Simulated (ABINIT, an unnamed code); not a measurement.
# Cs: heat capacity C_V against temperature, fitted and tested on a withheld row

System: Cs, 1 Cs in the cell, space group Im-3m. Cell as run: a = 5.338, b = 5.338, c = 5.338 Å, angles 109.5, 109.5, 109.5°, 1 atoms.

Method: DFT PBE, scalar-relativistic, plane waves, PseudoDojo norm-conserving pseudopotentials (ABINIT 10.8.3). Settings shared by all rows: cutoff 19 Ha, 8×8×8 k-mesh, nonlocal form Legendre, Gaussian occupations, smearing width 0.01 Ha, 4×4×4 q-mesh, DOS mesh 10×10×10. These meshes don't fix the electron-phonon coupling of Cs (Im-3m): λ on the q mesh runs from 0.15 to 0.24 with the way of summing, weak coupling throughout. These are harmonic frequencies at zero temperature: anharmonic shifts and linewidths and thermal expansion are left out. Spin-orbit coupling is left out, which can matter for the heavy elements here. The cutoff lies under the value recommended for these files.

Harmonic thermodynamic functions per atom, summed over the density of states scaled to three modes an atom; melting is ignored.

The table, with one value held back:

```csv
temperature (K),heat capacity C_V (J/mol-atom/K)
0,0.00
50,24.01
100,24.70
200,?
300,24.92
400,24.93
500,24.93
600,24.94
700,24.94
800,24.94
900,24.94
1000,24.94
```

Q: Choose a law, fit it, and give the withheld heat capacity C_V (temperature = 200 K).

**Law.** At high temperature the harmonic heat capacity approaches 3R as C_V = 3R (1 − Θ²/20T² + b/T⁴), a parabola in 1/T², with Θ the second-moment Debye temperature. Only rows above 0.85 × 3R are used. In symbols, C_V = c0 + c1 w + c2 w², w = 10⁴/T², with heat capacity C_V in J/mol-atom/K.

**Fit.** Least squares on 10 rows gives c0 = 24.9442, c1 = -0.24721 and c2 = 0.003414.

```csv
temperature (K),w,computed,fit,computed − fit
50,4,24.01,24.010,0.000
100,1,24.70,24.700,0.000
300,0.11111,24.92,24.917,0.003
400,0.0625,24.93,24.929,0.001
500,0.04,24.93,24.934,-0.004
600,0.027778,24.94,24.937,0.003
700,0.020408,24.94,24.939,0.001
800,0.015625,24.94,24.940,0.000
900,0.012346,24.94,24.941,-0.001
1000,0.01,24.94,24.942,-0.002
```

The intercept, 24.94, stands against 3R = 24.94 J/(mol K). From the linear term, Θ = √(−20 × 10⁴ c1 / c0) = 44.5 K.

**Prediction.** At temperature = 200 K, w = 0.25, so the law predicts 24.883 J/mol-atom/K. The computed value is 24.88 J/mol-atom/K, within one unit of its last digit of the prediction. The row lies between fitted rows, so this is an interpolation. The miss is of the size of the rounding of the printed values.

Measured cost of this study's runs, whether or not they are used above (ABINIT, PBE, Cs, 1 atom, k-mesh 8×8×8, cutoff 19 Ha), on shared hosts:

| run | q-mesh | hardware | wall time |
| --- | --- | --- | --- |
| single point | – | 4 MPI ranks of Arm Neoverse V2 | 10 s |
| phonons by linear response | 4×4×4 | 4 MPI ranks of Arm Neoverse V2 | 20 min |
| phonon density of states | 4×4×4 | 1 thread of Arm Neoverse V2 | 0.52 s |

Each time is that of one step. Some steps read the files of earlier runs, which need not all be listed here.

[Host names and launcher messages were left out of these logs when they were recorded.]

[Logs are printed without paths, hosts, clocks, repeated set-up lines and the standing remarks that a program may print on its own settings, such as how far it seeks lower states.]

[Hosts, paths, dates, database ids (printed as entryN), source tags and the programs' standing remarks are cut or masked in the printed files.]
